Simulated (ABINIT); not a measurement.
# Quasiparticle gap of TePb (Fm-3m) in ABINIT

Wanted: ground state, empty states, screening and self-energy for TePb (Fm-3m).

Program: ABINIT 10.8.3. Level of theory: LDA and many-body steps on it, plane waves. Results are calculated unless marked as measured.

**The experiments to reproduce.**

- Gap 0.19 eV: electronic band gap at 4 K; 4 K; bulk crystal (quoted in “Lattice Properties of PbX (X = S, Se, Te): Experimental Studies and ab initio Calculations Including Spin-Orbit Effects”, 2008, arxiv:0808.3152).

- Gap 0.37 eV: thermally activated gap from Seebeck maximum; Seebeck coefficient maximum; bulk crystal (Bridgman-grown p-type crystal, maximum near 450-500 K) (“Site-Specific Contributions to the Band Inversion in a Topological Crystalline Insulator”, 2015, arxiv:1506.06328).

- Gap 0.32 eV: direct gap at L; earlier experiment (Expt. column of Table 1); 300 K; bulk crystal (literature value) (quoted in “Electronic band structure of epitaxial PbTe (111) thin films observed by angle-resolved photoemission spectroscopy”, 2017, arxiv:1704.07516).

### 1. The starting structure

Symmetry: Fm-3m, No. 225, cubic system. Conventional cell: a = 6.462 Å, b = 6.462 Å, c = 6.462 Å, α = 90.00°, β = 90.00°, γ = 90.00°. Nearest to Te lie 6 Pb at 3.23 Å. Nearest to Pb lie 6 Te at 3.23 Å. Farther neighbours and most contacts between anions are not listed.

The cell and positions come from the Crystallography Open Database and are kept as given unless a step says otherwise. Spin-orbit coupling is left out unless a step names it.

### 2. Ground state

This step: ABINIT 10.8.3; DFT, LDA, plane waves, norm-conserving pseudopotentials.

The ground-state density comes first.

Contents of run.abi:

```
acell 3*1.0 Angstrom
rprim 
  -0.000000000000 3.231000000000 3.231000000000
  3.231000000000 0.000000000000 3.231000000000
  3.231000000000 3.231000000000 0.000000000000
ntypat 2
znucl 52 82
natom 2
typat 1 2
xred 
  0.500000000000 0.500000000000 0.500000000000
  0.000000000000 -0.000000000000 -0.000000000000
pp_dirpath "pseudos"
pseudos "Te.upf, Pb.upf"
ecut 39
ngkpt 6 6 6
nshiftk 1
shiftk 0 0 0
kptopt 1
chksymbreak 0
nband 28
occopt 1
tolvrs 1e-10
nstep 60
prtwf 0
optforces 0
optstress 0
indata_prefix "in"
outdata_prefix "out"
tmpdata_prefix "tmp"
```

Launch:

```
> OMP_NUM_THREADS=1 mpirun -n 8 abinit run.abi > log
```

Numbers of over 12 decimals in the logs are rounded to 6 here.

What it wrote:

```text
.Version 10.8.3 of ABINIT. v10.8.2 released Aug 2026.

 Symmetries : space group Fm -3 m (#225); Bravais cF (face-center cubic)
================================================================================
 Values of the parameters that define the memory need of the present run
     intxc =       0    ionmov =       0      iscf =       7    lmnmax =       6
     lnmax =       6     mgfft =      50  mpssoang =       3    mqgrid =    3001
     natom =       2  nloc_mem =       1    nspden =       1   nspinor =       1
    nsppol =       1      nsym =      48    n1xccc =    2501    ntypat =       2
    occopt =       1   xclevel =       1
-    mband =          28        mffmem =           1         mkmem =           2
       mpw =        5330          nfft =      125000          nkpt =          16
================================================================================
  Rough estimation (10% accuracy) of disk space for files :
================================================================================

--------------------------------------------------------------------------------
------------- Echo of variables that govern the present computation ------------
--------------------------------------------------------------------------------
 -outvars: echo values of preprocessed input variables --------
            acell      1.8897261259E+00  1.8897261259E+00  1.8897261259E+00 Bohr

      chksymbreak           0
             ecut      3.90000000E+01 Hartree
-          fftalg         312

              ixc       -1012
              kpt      0.00000000E+00  0.00000000E+00  0.00000000E+00
                       1.66666667E-01  0.00000000E+00  0.00000000E+00
                       3.33333333E-01  0.00000000E+00  0.00000000E+00
                       5.00000000E-01  0.00000000E+00  0.00000000E+00
                       1.66666667E-01  1.66666667E-01  0.00000000E+00
                       3.33333333E-01  1.66666667E-01  0.00000000E+00
                       5.00000000E-01  1.66666667E-01  0.00000000E+00
                      -3.33333333E-01  1.66666667E-01  0.00000000E+00
                      -1.66666667E-01  1.66666667E-01  0.00000000E+00
   [... 5 further rows ...]
                      -3.33333333E-01  3.33333333E-01  1.66666667E-01
                      -3.33333333E-01  5.00000000E-01  1.66666667E-01
         kptrlatt        6    0    0      0    6    0      0    0    6
          kptrlen      5.18086259E+01
P           mkmem           2
            natom           2
            nband          28
            ngfft          50      50      50
             nkpt          16
            nstep          60
             nsym          48
           ntypat           2
              occ      2.000000  2.000000  2.000000  2.000000  2.000000  2.000000
                       2.000000  2.000000  2.000000  2.000000  2.000000  2.000000
                       2.000000  2.000000  2.000000  2.000000  2.000000  2.000000
                       2.000000  2.000000  2.000000  2.000000  2.000000  0.000000
                       0.000000  0.000000  0.000000  0.000000
        optforces           0
        optstress           0
            prtwf           0
            rprim     -0.0000000000E+00  3.2310000000E+00  3.2310000000E+00
[...]
spgroup         225

           tolvrs      1.00000000E-10

             xred      5.0000000000E-01  5.0000000000E-01  5.0000000000E-01
[...]
znucl       52.00000   82.00000

================================================================================

 chkinp: Checking input parameters for consistency.

================================================================================
== DATASET  1 ==================================================================
-   mpi_nproc: 8, omp_nthreads: 1 (-1 if OMP is not activated)

--- !DatasetInfo
iteration_state: {dtset: 1, }
dimensions: {natom: 2, nkpt: 16, mband: 28, nsppol: 1, nspinor: 1, nspden: 1, mpw: 5330, }
cutoff_energies: {ecut:  39.0, pawecutdg:  -1.0, }
electrons: {nelect:   4.60000000E+01, charge:   0.00000000E+00, occopt:   1.00000000E+00, tsmear:   1.00000000E-02, }

 Real(R)+Recip(G) space primitive vectors, cartesian coordinates (Bohr,Bohr^-1):
 R(1)=  0.0000000  6.1057051  6.1057051  G(1)= -0.0818906  0.0818906  0.0818906
 R(2)=  6.1057051  0.0000000  6.1057051  G(2)=  0.0818906 -0.0818906  0.0818906
 R(3)=  6.1057051  6.1057051  0.0000000  G(3)=  0.0818906  0.0818906 -0.0818906
 Unit cell volume ucvol=  4.5523692E+02 bohr^3
 Angles (23,13,12)=  6.00000000E+01  6.00000000E+01  6.00000000E+01 degrees

 getcut: wavevector=  0.0000  0.0000  0.0000  ngfft=  50  50  50
         ecut(hartree)=     39.000   => boxcut(ratio)=   2.06061

--- Pseudopotential description ------------------------------------------------
- Te Generated using ONCVPSP code by D. R. Hamann
- 52.00000  24.00000  180309                  znucl, zion, pspdat
12 -1012 2 -1 1278                            pspcod,pspxc,lmax,lloc,mmax
     nproj     2     2     2
  pspatm : epsatm=   29.40961451
         --- l  ekb(1:nproj) -->
[...]
pspatm: atomic psp has been read  and splines computed

- Pb Generated using ONCVPSP code by D. R. Hamann
- 82.00000  22.00000  180309                  znucl, zion, pspdat
12 -1012 2 -1 1638                            pspcod,pspxc,lmax,lloc,mmax
     nproj     2     2     2
  pspatm : epsatm=   27.30978712
         --- l  ekb(1:nproj) -->
[...]
2    3.349308    0.414357
 pspatm: atomic psp has been read  and splines computed

   2.60909248E+03                                ecore*ucvol(ha*bohr**3)
--------------------------------------------------------------------------------

_setup2: Arith. and geom. avg. npw (full set) are    5295.940    5295.913

================================================================================

--- !BeginCycle
iteration_state: {dtset: 1, }
solver: {iscf: 7, nstep: 60, nline: 4, wfoptalg: 0, }
tolerances: {tolvrs: 1.00E-10, }

     iter   Etot(hartree)      deltaE(h)  residm     vres2
 ETOT  1  -490.15396704800    -4.902E+02 4.447E-01 9.379E+01
 ETOT  2  -490.68473341657    -5.308E-01 8.852E-03 3.630E+01
 ETOT  3  -490.69274947176    -8.016E-03 8.738E-04 5.342E-01
 ETOT  4  -490.69288634358    -1.369E-04 1.230E-02 1.404E-02
 ETOT  5  -490.69288781578    -1.472E-06 3.184E-04 2.762E-03
 ETOT  6  -490.69288849777    -6.820E-07 4.971E-04 3.385E-05
 ETOT  7  -490.69288850761    -9.840E-09 3.454E-05 2.454E-06
 ETOT  8  -490.69288850828    -6.700E-10 3.579E-05 6.606E-08
 ETOT  9  -490.69288850831    -2.893E-11 5.119E-05 3.499E-10
 ETOT 10  -490.69288850832    -4.263E-12 7.592E-05 2.509E-12

 At SCF step   10       vres2   =  2.51E-12 < tolvrs=  1.00E-10 =>converged.

--- !ResultsGS
iteration_state: {dtset: 1, }
comment   : Summary of ground state results
lattice_vectors:
- [ -0.0000000,   6.1057051,   6.1057051, ]
- [  6.1057051,   0.0000000,   6.1057051, ]
- [  6.1057051,   6.1057051,   0.0000000, ]
lattice_lengths: [   8.63477,    8.63477,    8.63477, ]
lattice_angles: [ 60.000,  60.000,  60.000, ] # degrees, (23, 13, 12)
lattice_volume:   4.5523692E+02
convergence: {deltae: -4.263E-12, res2:  2.509E-12, residm:  7.592E-05, diffor:  0.000E+00, }
etotal    :  -4.90692889E+02
entropy   :   0.00000000E+00
fermie    :   2.51159655E-01
cartesian_stress_tensor: null
pressure_GPa: null
xred      :
- [  5.0000E-01,   5.0000E-01,   5.0000E-01, Te]
- [  0.0000E+00,   0.0000E+00,   0.0000E+00, Pb]
cartesian_forces: null
force_length_stats: {min: null, max: null, mean: null, }

 Integrated electronic density in atomic spheres:
 ------------------------------------------------
 Atom  Sphere_radius  Integrated_density
    1        2.00000         19.95612889
    2        2.00000         18.01012484
================================================================================

 ----iterations are completed or convergence reached----

 Mean square residual over all n,k,spin=   18.451E-08; max=  75.921E-06
 reduced coordinates (array xred) for    2 atoms
       0.500000000000      0.500000000000      0.500000000000
       0.000000000000      0.000000000000      0.000000000000
 rms dE/dt=  0.0000E+00; max dE/dt=  0.0000E+00; dE/dt below (all hartree)
    1       0.000000000000      0.000000000000      0.000000000000
    2       0.000000000000      0.000000000000      0.000000000000

 cartesian coordinates (angstrom) at end:
    1      3.231000     3.231000     3.231000
    2      0.000000     0.000000     0.000000
 length scales=  1.889726125908  1.889726125908  1.889726125908 bohr
              =  1.000000000000  1.000000000000  1.000000000000 angstroms
 prteigrs : about to open file out_EIG
 Fermi (or HOMO) energy (hartree) =   0.25116   Average Vxc (hartree)=  -0.37390
 Eigenvalues (hartree) for nkpt=  16  k points:
 kpt#   1, nband= 28, wtk=  0.00463, kpt=  0.0000  0.0000  0.0000 (reduced coord)
  -5.56893   -4.88153   -3.73833   -3.73833   -3.73833   -2.73328   -2.73328   -2.73328
  -1.07269   -1.07269   -1.07242   -1.07242   -1.07242   -0.35901   -0.35901   -0.35852
  -0.35852   -0.35852   -0.19195    0.04047    0.20289    0.20289    0.20289    0.39897
   0.39897    0.39897    0.46703    0.46703
 prteigrs : prtvol=0 or 1, do not print more k-points.

--- !EnergyTerms
iteration_state     : {dtset: 1, }
comment             : Components of total free energy in Hartree
kinetic             :  1.53226653317985E+02
hartree             :  1.59316977287868E+02
xc                  : -7.02981464667028E+01
Ewald energy        : -2.46110466109424E+02
psp_core            :  5.73128493848580E+00
local_psp           : -4.90274560570701E+02
non_local_psp       : -2.28463090582898E+00
total_energy        : -4.90692888508318E+02
total_energy_eV     : -1.33524337173559E+04
band_energy         : -7.33288666893913E+01

== END DATASET(S) ==============================================================
================================================================================

 -outvars: echo values of variables after computation  --------
           etotal     -4.9069288851E+02
            nband          28
             nkpt          16
          spgroup         225
 [... the other variables as echoed above ...]

 Calculation completed.
```

Elapsed: 15 s, on 8 MPI ranks of Arm Neoverse V1, shared host; peak memory 0.85 GiB; 1.9 min of CPU time.

This step gave:

| Item | Value |
| --- | --- |
| total energy | -13352.4337 eV |
| gap | 0.6539 eV |
| k of the valence top | 0.5, 0, 0 |
| k of the conduction bottom | 0.5, 0, 0 |
| least direct gap | 0.6539 eV |

The gap is direct, at (0.500, 0.000, 0.000).

(Continued in part 2 of 3.)

[Paths, hosts, dates, memory and timing lines, banners, echoed tables and standing remarks are left out of the program output.]

[Logs are printed without paths, hosts, clocks, repeated set-up lines and the standing remarks that a program may print on its own settings, such as how far it seeks lower states.]

[Runs of the session that timed out or met a known fault of the program may be left out.]

[Hosts, paths, dates, database ids (printed as entryN), source tags and the programs' standing remarks are cut or masked in the printed files.]

[G0W0 gaps are taken among the corrected bands and points alone; a level outside them can change the order at an edge.]

[Where the unnamed code stands beside ABINIT at settings called matched, ABINIT's density can come from a denser mesh and the files from another edition; pairs whose starting gaps differed by over 0.03 eV were left out, so agreement reads better than it is.]
